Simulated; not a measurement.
# GaSb under biaxial strain, [111] free, part 2 of 3

How do the gap, the valleys and the masses of GaSb change in a film strained to its substrate, grown along [111]? The cell was relaxed beforehand at this level; its volume lies 0.7 % over that of the starting entry.

DFT r2SCAN, spin-orbit coupling, plane waves, PAW; PAW set soft_1.

So far, gap on the ground-state mesh (eV): step 2 (tighter thresholds) 0.202; step 4 (band edges, strain +0 %) 0.202; step 6 (band edges, strain -0.5 %) 0.240; step 8 (band edges, strain +0.5 %) 0.128.

The database entry behind the starting cell differs from later determinations by our own check (about 0.4 % long), so it need not match the best structure at ambient conditions.

## Step 9: Cell, strain -1 %

The cell differs from the one that the last finished run ended in (α 60.3 → 59.4°, β 60.3 → 59.4°, γ 60.3 → 59.4°; other edges change by under 0.2 %).

Input file input.yaml:

```yaml
crystal:
  lattice:
    - [0.0295259601, 3.065356533, 3.065356533]
    - [3.065356533, 0.0295259601, 3.065356533]
    - [3.065356533, 3.065356533, 0.0295259601]
  atoms:
    - { symbol: Ga, position: [0.0, 0.0, 0.0] }
    - { symbol: Sb, position: [0.75, 0.75, 0.75] }
kpoints:
  mp_grid: { grid: [8, 8, 8] }
hamiltonian:
  xc: r2scan
  pseudopotentials: { kind: paw_fr, paw: { folder: soft_1 } }
scf:
  occupations: { method: gaussian, width: 0.02 }
output:
  forces: true
  stress: true
  eigenvalues: true
magnetization:
  noncollinear: true
  spin_orbit: true
relax:
  adjacent_minimum: "off"
  f_tol: 0.001
  max_steps: 60
```

Command:

```bash
$ dft run input.yaml --threads 4 --pin off --max-ram 9216MiB --backend cpu --events-out ev --progress --plain --runs-dir out
```

Numbers of over 12 decimals in the logs are rounded to 6 here.

What it wrote:

```text
[...]
Crystal: 2 atoms, lattice volume = 56.774 Å³
Basis set: ecut = 500 eV, 1447 PW (Γ), exchange–correlation on 128×128×128 points (64 copies of the dense FFT grid, shifted against one another)
Bands: 36, of which v1, the nominal top of the filled ones, is band 28 counted from 1 (27 counted from 0)
[...]
k-point 64: bands = [... 24 lower, 6.3731, 6.3731, 6.7788, 6.7788, 8.6107, 8.6107, 11.7774, 11.7774, ... 4 higher]
--- Relaxed structure (4 steps of the walk, 4 accepted, 0 SCFs on fresh bases) ---
  F+E_penalty+E_count = -10276.65007075 eV   max|allowed force component| = 7.855e-4 eV/Å
  atoms:
    - { symbol: Ga, position: [-0.000674005, -0.000674005, -0.000674005] }
    - { symbol: Sb, position: [0.750674, 0.750674, 0.750674] }
[key lines of the parts left out:]
SCF converged after 2 iterations
Magnetization: |M| = 0.0000 μB,  M = (+0.0000, +0.0000, +0.0000) μB
Free energy (F): -10276.650071 eV
Fermi energy:    8.144313 eV
P = ⅓ Tr σ = 0.8662 GPa (8.662 kbar)
```

It took 2.2 min on 4 threads of Intel Xeon at 2.50GHz (Skylake/Cascade Lake), shared host; peak memory 0.93 GiB.

The steps of the relaxation:

| step | energy less that of the first step (eV) | largest force component (eV/Å) |
| --- | --- | --- |
| 1 | 0.0000 | 0.0661 |
| 2 | -0.0003 | 0.0541 |
| 3 | -0.0008 | 0.0006 |
| 4 | -0.0008 | 0.0008 |

Forces are held to the 6 operations that the run works with; a distortion that breaks them can't arise in this run.

Final coordinates:

```cif
data_structure
_symmetry_space_group_name_H-M 'P 1'
_symmetry_Int_Tables_number 1
_cell_length_a 4.3352
_cell_length_b 4.3352
_cell_length_c 4.3352
_cell_angle_alpha 59.362
_cell_angle_beta 59.362
_cell_angle_gamma 59.362
_cell_volume 56.77
loop_
_atom_site_label
_atom_site_type_symbol
_atom_site_fract_x
_atom_site_fract_y
_atom_site_fract_z
_atom_site_occupancy
Ga1 Ga 0.99933 0.99933 0.99933 1
Sb2 Sb 0.75067 0.75067 0.75067 1
```

With a free strain of +0.44 %, built into this cell, the stress on the free axis is gone.

## Step 10: Band edges, strain -1 %

Input file input.yaml:

```yaml
crystal:
  lattice:
    - [0.0295259601, 3.065356533, 3.065356533]
    - [3.065356533, 0.0295259601, 3.065356533]
    - [3.065356533, 3.065356533, 0.0295259601]
  atoms:
    - { symbol: Ga, position: [-0.0006740053, -0.0006740053, -0.0006740053] }
    - { symbol: Sb, position: [0.7506740053, 0.7506740053, 0.7506740053] }
kpoints:
  mp_grid: { grid: [8, 8, 8] }
hamiltonian:
  xc: r2scan
  pseudopotentials: { kind: paw_fr, paw: { folder: soft_1 } }
scf:
  occupations: { method: gaussian, width: 0.01 }
  n_extra_bands: 16
output:
  eigenvalues: true
  eigenstates:
    kpoints:
      - [0.0, 0.0, 0.0]
      - [3.7594e-05, 0.003902933, 0.003902933]
      - [0.003902933, 3.7594e-05, 0.003902933]
      - [0.003902933, 0.003902933, 3.7594e-05]
      - [0.002786373, 0.002786373, 0.005519581]
      - [-0.002733208, 0.002733208, 0.0]
      - [0.002786373, 0.005519581, 0.002786373]
      - [-0.002733208, 0.0, 0.002733208]
      [... 204 more points cut here ...]
magnetization:
  noncollinear: true
  spin_orbit: true
checkpoint:
  read: start.run
  write: ck
  compress: false
  write_wavefunctions: false
  write_every: 100000
```

What it wrote:

```text
[...]
Crystal: 2 atoms, lattice volume = 56.774 Å³
Basis set: ecut = 500 eV, 1447 PW (Γ), exchange–correlation on 128×128×128 points (64 copies of the dense FFT grid, shifted against one another)
Bands: 44, of which v1, the nominal top of the filled ones, is band 28 counted from 1 (27 counted from 0)
Symmetry: 6 space group operations + 6 with time reversal
[...]
k-point 0: bands = [... 24 lower, 7.9259, 7.9259, 8.0078, 8.0078, 8.2809, 8.2809, 10.5859, 10.5859, ... 12 higher]
  k-point 1: bands = [... 24 lower, 7.2222, 7.2466, 7.6731, 7.6748, 9.0923, 9.1000, 10.9951, 11.0024, ... 12 higher]
  k-point 2: bands = [... 24 lower, 6.7512, 6.7616, 7.1788, 7.1795, 8.8348, 8.8427, 11.5484, 11.5580, ... 12 higher]
  k-point 64: bands = [... 24 lower, 6.3731, 6.3731, 6.7788, 6.7788, 8.6107, 8.6107, 11.7774, 11.7774, ... 12 higher]
[key lines of the parts left out:]
SCF converged after 3 iterations
Magnetization: |M| = 0.0000 μB,  M = (+0.0000, +0.0000, +0.0000) μB
Free energy (F): -10276.650071 eV
Fermi energy:    8.144313 eV
```

The job ended after 95 s (4 threads; peak memory 1.1 GiB; 6.1 min of CPU time).

Principal masses from central differences at 0.008 and 0.03 1/Å; none where several bands meet, where no mass tensor could be fitted or where the gap at the point is too small for a parabola; none for the valence maximum, since another band lies close below it and the curvature changes within a few kT or between the two step lengths. Band extrema:

| band | point | k1 | k2 | k3 | valleys in the zone | degeneracy | E - E_VBM (eV) | direct gap there (eV) | m1 (m_e) | m2 (m_e) | m3 (m_e) | DOS mass of one valley (m_e) | conductivity mass (m_e) | non-parabolicity (1/eV) |
| --- | --- | --- | --- | --- | --- | --- | --- | --- | --- | --- | --- | --- | --- | --- |
| conduction | Γ | 0 | 0 | 0 | 1 | 2 | 0.2731 | 0.2731 | 0.0216 | 0.0216 | 0.0231 | 0.0221 | 0.0221 | 2.9 |
| conduction | L | 0 | 0.5 | 0 | 3 | 2 | 0.4124 | 1.734 | 0.0869 | 0.0892 | 1.67 | 0.235 | 0.129 | 0.53 |
| conduction | L | 0.5 | 0.5 | 0.5 | 1 | 2 | 0.603 | 1.832 | 0.0902 | 0.0902 | 1.72 | 0.241 | 0.132 | 0.49 |
| valence | Γ | 0 | 0 | 0 | 1 | 2 | 0 | 0.2731 | - | - | - | - | - | - |

The gap is 0.273 eV, +71 meV against the first member of the series.

## Step 11: Cell, strain +1 %

The cell differs from the one that the last finished run ended in (α 59.4 → 60.6°, β 59.4 → 60.6°, γ 59.4 → 60.6°; other edges change by under 0.2 %).

input.yaml, the sections that differ from step 10:

```yaml
crystal:
  lattice:
    - [-0.0295259601, 3.0676345234, 3.0676345234]
    - [3.0676345234, -0.0295259601, 3.0676345234]
    - [3.0676345234, 3.0676345234, -0.0295259601]
  atoms:
    - { symbol: Ga, position: [0.0, 0.0, 0.0] }
    - { symbol: Sb, position: [0.75, 0.75, 0.75] }
scf:
  occupations: { method: gaussian, width: 0.02 }
output:
  forces: true
  stress: true
  eigenvalues: true
relax:
  adjacent_minimum: "off"
  f_tol: 0.001
  max_steps: 60
# kpoints, hamiltonian, magnetization: as in step 10
# checkpoint: removed
```

What it wrote:

```text
[...]
Crystal: 2 atoms, lattice volume = 58.569 Å³
Basis set: ecut = 500 eV, 1459 PW (Γ), exchange–correlation on 128×128×128 points (64 copies of the dense FFT grid, shifted against one another)
Bands: 36, of which v1, the nominal top of the filled ones, is band 28 counted from 1 (27 counted from 0)
[...]
k-point 64: bands = [... 24 lower, 5.8865, 5.8865, 6.2822, 6.2822, 7.8539, 7.8539, 11.2568, 11.2568, ... 4 higher]
--- Relaxed structure (4 steps of the walk, 4 accepted, 0 SCFs on fresh bases) ---
  F+E_penalty+E_count = -10276.65035747 eV   max|allowed force component| = 1.238e-4 eV/Å
  atoms:
    - { symbol: Ga, position: [0.000650313, 0.000650313, 0.000650313] }
    - { symbol: Sb, position: [0.749350, 0.749350, 0.749350] }
[key lines of the parts left out:]
SCF converged after 2 iterations
Magnetization: |M| = 0.0000 μB,  M = (+0.0000, +0.0000, +0.0000) μB
Free energy (F): -10276.650357 eV
Fermi energy:    7.615247 eV
P = ⅓ Tr σ = -0.7672 GPa (-7.672 kbar)
```

It took 2 min on 4 threads; peak memory 0.94 GiB.

With a free strain of -0.44 %, built into this cell, the stress on the free axis is gone.

## Step 12: Band edges, strain +1 %

Input file input.yaml:

```yaml
crystal:
  lattice:
    - [-0.0295259601, 3.0676345234, 3.0676345234]
    - [3.0676345234, -0.0295259601, 3.0676345234]
    - [3.0676345234, 3.0676345234, -0.0295259601]
  atoms:
    - { symbol: Ga, position: [0.0006503135, 0.0006503135, 0.0006503135] }
    - { symbol: Sb, position: [0.7493496865, 0.7493496865, 0.7493496865] }
kpoints:
  mp_grid: { grid: [8, 8, 8] }
hamiltonian:
  xc: r2scan
  pseudopotentials: { kind: paw_fr, paw: { folder: soft_1 } }
scf:
  occupations: { method: gaussian, width: 0.01 }
  n_extra_bands: 16
output:
  eigenvalues: true
  eigenstates:
    kpoints:
      - [0.0, 0.0, 0.0]
      - [-3.7594e-05, 0.003905834, 0.003905834]
      - [0.003905834, -3.7594e-05, 0.003905834]
      - [0.003905834, 0.003905834, -3.7594e-05]
      - [0.002735259, 0.002735259, 0.005523683]
      - [-0.002788424, 0.002788424, 0.0]
      - [0.002735259, 0.005523683, 0.002735259]
      - [-0.002788424, 0.0, 0.002788424]
      [... 204 more points cut here ...]
magnetization:
  noncollinear: true
  spin_orbit: true
checkpoint:
  read: start.run
  write: ck
  compress: false
  write_wavefunctions: false
  write_every: 100000
```

What it wrote:

```text
[...]
Crystal: 2 atoms, lattice volume = 58.569 Å³
Basis set: ecut = 500 eV, 1459 PW (Γ), exchange–correlation on 128×128×128 points (64 copies of the dense FFT grid, shifted against one another)
Bands: 44, of which v1, the nominal top of the filled ones, is band 28 counted from 1 (27 counted from 0)
Symmetry: 6 space group operations + 6 with time reversal
[...]
k-point 0: bands = [... 24 lower, 7.5194, 7.5194, 7.5727, 7.5727, 7.6578, 7.6578, 10.1892, 10.1892, ... 12 higher]
  k-point 1: bands = [... 24 lower, 6.8574, 6.8769, 7.3074, 7.3093, 8.6085, 8.6180, 10.6026, 10.6066, ... 12 higher]
  k-point 2: bands = [... 24 lower, 6.4180, 6.4268, 6.8423, 6.8430, 8.4193, 8.4277, 11.1422, 11.1494, ... 12 higher]
  k-point 64: bands = [... 24 lower, 5.8865, 5.8865, 6.2822, 6.2822, 7.8539, 7.8539, 11.2568, 11.2568, ... 12 higher]
[key lines of the parts left out:]
SCF converged after 3 iterations
Magnetization: |M| = 0.0000 μB,  M = (+0.0000, +0.0000, +0.0000) μB
Free energy (F): -10276.650357 eV
Fermi energy:    7.615247 eV
```

Run time: 92 s. Hardware: 4 threads; peak memory 1.1 GiB; 5.9 min of CPU time.

Principal masses from central differences at 0.008 and 0.03 1/Å; none where several bands meet, where no mass tensor could be fitted or where the gap at the point is too small for a parabola. Band extrema:

| band | point | k1 | k2 | k3 | valleys in the zone | degeneracy | E - E_VBM (eV) | direct gap there (eV) | m1 (m_e) | m2 (m_e) | m3 (m_e) | DOS mass of one valley (m_e) | conductivity mass (m_e) | non-parabolicity (1/eV) |
| --- | --- | --- | --- | --- | --- | --- | --- | --- | --- | --- | --- | --- | --- | --- |
| conduction | Γ | 0 | 0 | 0 | 1 | 2 | 0.0852 | 0.0852 | - | - | - | - | - | - |
| conduction | L | 0 | 0.5 | 0 | 3 | 2 | 0.4589 | 1.658 | 0.0861 | 0.0883 | 1.69 | 0.234 | 0.128 | 0.53 |
| conduction | L | 0.5 | 0.5 | 0.5 | 1 | 2 | 0.2812 | 1.572 | 0.0851 | 0.0851 | 1.63 | 0.228 | 0.124 | 0.55 |
| valence | Γ | 0 | 0 | 0 | 1 | 2 | 0 | 0.0852 | - | - | - | - | - | - |

Points beside the listed ones lie closer across the gap, so the edges have left them; at the listed points the splitting is 0.085 eV, -116 meV against the first member of the series. An edge has no usable curvature at the listed point, so the true extremum may lie a little off it.

## Step 13: Cell, strain -1.5 %

The cell differs from the one that the last finished run ended in (α 60.6 → 59.0°, β 60.6 → 59.0°, γ 60.6 → 59.0°; other edges change by under 0.2 %).

input.yaml, the sections that differ from step 12:

```yaml
crystal:
  lattice:
    - [0.0442889402, 3.0647870355, 3.0647870355]
    - [3.0647870355, 0.0442889402, 3.0647870355]
    - [3.0647870355, 3.0647870355, 0.0442889402]
  atoms:
    - { symbol: Ga, position: [0.0, 0.0, 0.0] }
    - { symbol: Sb, position: [0.75, 0.75, 0.75] }
scf:
  occupations: { method: gaussian, width: 0.02 }
output:
  forces: true
  stress: true
  eigenvalues: true
relax:
  adjacent_minimum: "off"
  f_tol: 0.001
  max_steps: 60
# kpoints, hamiltonian, magnetization: as in step 12
# checkpoint: removed
```

What it wrote:

```text
[...]
Crystal: 2 atoms, lattice volume = 56.327 Å³
Basis set: ecut = 500 eV, 1435 PW (Γ), exchange–correlation on 128×128×128 points (64 copies of the dense FFT grid, shifted against one another)
Bands: 36, of which v1, the nominal top of the filled ones, is band 28 counted from 1 (27 counted from 0)
[...]
k-point 64: bands = [... 24 lower, 6.5015, 6.5015, 6.9099, 6.9099, 8.8095, 8.8095, 11.9132, 11.9132, ... 4 higher]
--- Relaxed structure (5 steps of the walk, 5 accepted, 0 SCFs on fresh bases) ---
  F+E_penalty+E_count = -10276.64419968 eV   max|allowed force component| = 2.356e-4 eV/Å
  atoms:
    - { symbol: Ga, position: [-0.00100892, -0.00100892, -0.00100892] }
    - { symbol: Sb, position: [0.751009, 0.751009, 0.751009] }
[key lines of the parts left out:]
SCF converged after 2 iterations
Magnetization: |M| = 0.0000 μB,  M = (+0.0000, +0.0000, +0.0000) μB
Free energy (F): -10276.644200 eV
Fermi energy:    8.288088 eV
P = ⅓ Tr σ = 1.3307 GPa (13.307 kbar)
```

The job ended after 2.5 min (4 threads; peak memory 0.94 GiB; 9.1 min of CPU time).

With a free strain of +0.67 %, built into this cell, the stress on the free axis is gone.

## Step 14: Band edges, strain -1.5 %

Input file input.yaml:

```yaml
crystal:
  lattice:
    - [0.0442889402, 3.0647870355, 3.0647870355]
    - [3.0647870355, 0.0442889402, 3.0647870355]
    - [3.0647870355, 3.0647870355, 0.0442889402]
  atoms:
    - { symbol: Ga, position: [-0.0010089217, -0.0010089217, -0.0010089217] }
    - { symbol: Sb, position: [0.7510089217, 0.7510089217, 0.7510089217] }
kpoints:
  mp_grid: { grid: [8, 8, 8] }
hamiltonian:
  xc: r2scan
  pseudopotentials: { kind: paw_fr, paw: { folder: soft_1 } }
scf:
  occupations: { method: gaussian, width: 0.01 }
  n_extra_bands: 16
output:
  eigenvalues: true
  eigenstates:
    kpoints:
      - [0.0, 0.0, 0.0]
      - [5.639e-05, 0.003902208, 0.003902208]
      - [0.003902208, 5.639e-05, 0.003902208]
      - [0.003902208, 0.003902208, 5.639e-05]
      - [0.002799152, 0.002799152, 0.005518556]
      - [-0.002719404, 0.002719404, 0.0]
      - [0.002799152, 0.005518556, 0.002799152]
      - [-0.002719404, 0.0, 0.002719404]
      [... 204 more points cut here ...]
magnetization:
  noncollinear: true
  spin_orbit: true
checkpoint:
  read: start.run
  write: ck
  compress: false
  write_wavefunctions: false
  write_every: 100000
```

What it wrote:

```text
[...]
Crystal: 2 atoms, lattice volume = 56.327 Å³
Basis set: ecut = 500 eV, 1435 PW (Γ), exchange–correlation on 128×128×128 points (64 copies of the dense FFT grid, shifted against one another)
Bands: 44, of which v1, the nominal top of the filled ones, is band 28 counted from 1 (27 counted from 0)
Symmetry: 6 space group operations + 6 with time reversal
[...]
k-point 0: bands = [... 24 lower, 8.0148, 8.0148, 8.1373, 8.1373, 8.4389, 8.4389, 10.6782, 10.6782, ... 12 higher]
  k-point 1: bands = [... 24 lower, 7.3037, 7.3417, 7.7730, 7.7772, 9.2073, 9.2183, 11.0809, 11.0914, ... 12 higher]
  k-point 2: bands = [... 24 lower, 6.8302, 6.8464, 7.2702, 7.2720, 8.9387, 8.9504, 11.6410, 11.6555, ... 12 higher]
  k-point 64: bands = [... 24 lower, 6.5015, 6.5015, 6.9099, 6.9099, 8.8095, 8.8095, 11.9132, 11.9132, ... 12 higher]
[key lines of the parts left out:]
SCF converged after 3 iterations
Magnetization: |M| = 0.0000 μB,  M = (+0.0000, +0.0000, +0.0000) μB
Free energy (F): -10276.644200 eV
Fermi energy:    8.288088 eV
```

The job ended after 90 s (4 threads; peak memory 1.1 GiB; 5.8 min of CPU time).

Principal masses from central differences at 0.008 and 0.03 1/Å; none where several bands meet, where no mass tensor could be fitted or where the gap at the point is too small for a parabola; none for the valence maximum, since another band lies close below it and the curvature changes within a few kT or between the two step lengths. Band extrema:

| band | point | k1 | k2 | k3 | valleys in the zone | degeneracy | E - E_VBM (eV) | direct gap there (eV) | m1 (m_e) | m2 (m_e) | m3 (m_e) | DOS mass of one valley (m_e) | conductivity mass (m_e) | non-parabolicity (1/eV) |
| --- | --- | --- | --- | --- | --- | --- | --- | --- | --- | --- | --- | --- | --- | --- |
| conduction | Γ | 0 | 0 | 0 | 1 | 2 | 0.3016 | 0.3016 | 0.0247 | 0.0247 | 0.026 | 0.0251 | 0.0251 | 2.6 |
| conduction | L | 0 | 0.5 | 0 | 3 | 2 | 0.3823 | 1.748 | 0.0866 | 0.09 | 1.68 | 0.236 | 0.129 | 0.47 |
| conduction | L | 0.5 | 0.5 | 0.5 | 1 | 2 | 0.6722 | 1.9 | 0.0915 | 0.0915 | 1.75 | 0.245 | 0.134 | 0.48 |
| valence | Γ | 0 | 0 | 0 | 1 | 2 | 0 | 0.3016 | - | - | - | - | - | - |

The gap is 0.302 eV, +100 meV against the first member of the series.

## Step 15: Cell, strain +1.5 %

The cell differs from the one that the last finished run ended in (α 59.0 → 60.9°, β 59.0 → 60.9°, γ 59.0 → 60.9°; other edges change by under 0.2 %).

input.yaml, the sections that differ from step 14:

```yaml
crystal:
  lattice:
    - [-0.0436984403, 3.0687945208, 3.0687945208]
    - [3.0687945208, -0.0436984403, 3.0687945208]
    - [3.0687945208, 3.0687945208, -0.0436984403]
  atoms:
    - { symbol: Ga, position: [0.0, 0.0, 0.0] }
    - { symbol: Sb, position: [0.75, 0.75, 0.75] }
scf:
  occupations: { method: gaussian, width: 0.02 }
output:
  forces: true
  stress: true
  eigenvalues: true
relax:
  adjacent_minimum: "off"
  f_tol: 0.001
  max_steps: 60
# kpoints, hamiltonian, magnetization: as in step 14
# checkpoint: removed
```

What it wrote:

```text
[...]
Crystal: 2 atoms, lattice volume = 59.035 Å³
Basis set: ecut = 500 eV, 1465 PW (Γ), exchange–correlation on 128×128×128 points (64 copies of the dense FFT grid, shifted against one another)
Bands: 36, of which v1, the nominal top of the filled ones, is band 28 counted from 1 (27 counted from 0)
[...]
k-point 64: bands = [... 24 lower, 5.7694, 5.7694, 6.1627, 6.1627, 7.6725, 7.6725, 11.1295, 11.1295, ... 4 higher]
--- Relaxed structure (4 steps of the walk, 4 accepted, 0 SCFs on fresh bases) ---
  F+E_penalty+E_count = -10276.64523710 eV   max|allowed force component| = 4.940e-4 eV/Å
  atoms:
    - { symbol: Ga, position: [0.000965729, 0.000965729, 0.000965729] }
    - { symbol: Sb, position: [0.749034, 0.749034, 0.749034] }
[key lines of the parts left out:]
SCF converged after 2 iterations
Magnetization: |M| = 0.0000 μB,  M = (+0.0000, +0.0000, +0.0000) μB
Free energy (F): -10276.645237 eV
Fermi energy:    7.489814 eV
P = ⅓ Tr σ = -1.1150 GPa (-11.150 kbar)
```

Wall time 2 min (4 threads); peak memory 0.95 GiB; 7.3 min of CPU time.

With a free strain of -0.64 %, built into this cell, the stress on the free axis is gone.

(Continued in part 3 of 3.)

[Launcher and loader lines and one remark on files are left out of these logs.]

[Logs are printed without paths, hosts, clocks, repeated set-up lines and the standing remarks that a program may print on its own settings, such as how far it seeks lower states.]

[Hosts, paths, dates, database ids (printed as entryN), source tags and the programs' standing remarks are cut or masked in the printed files.]
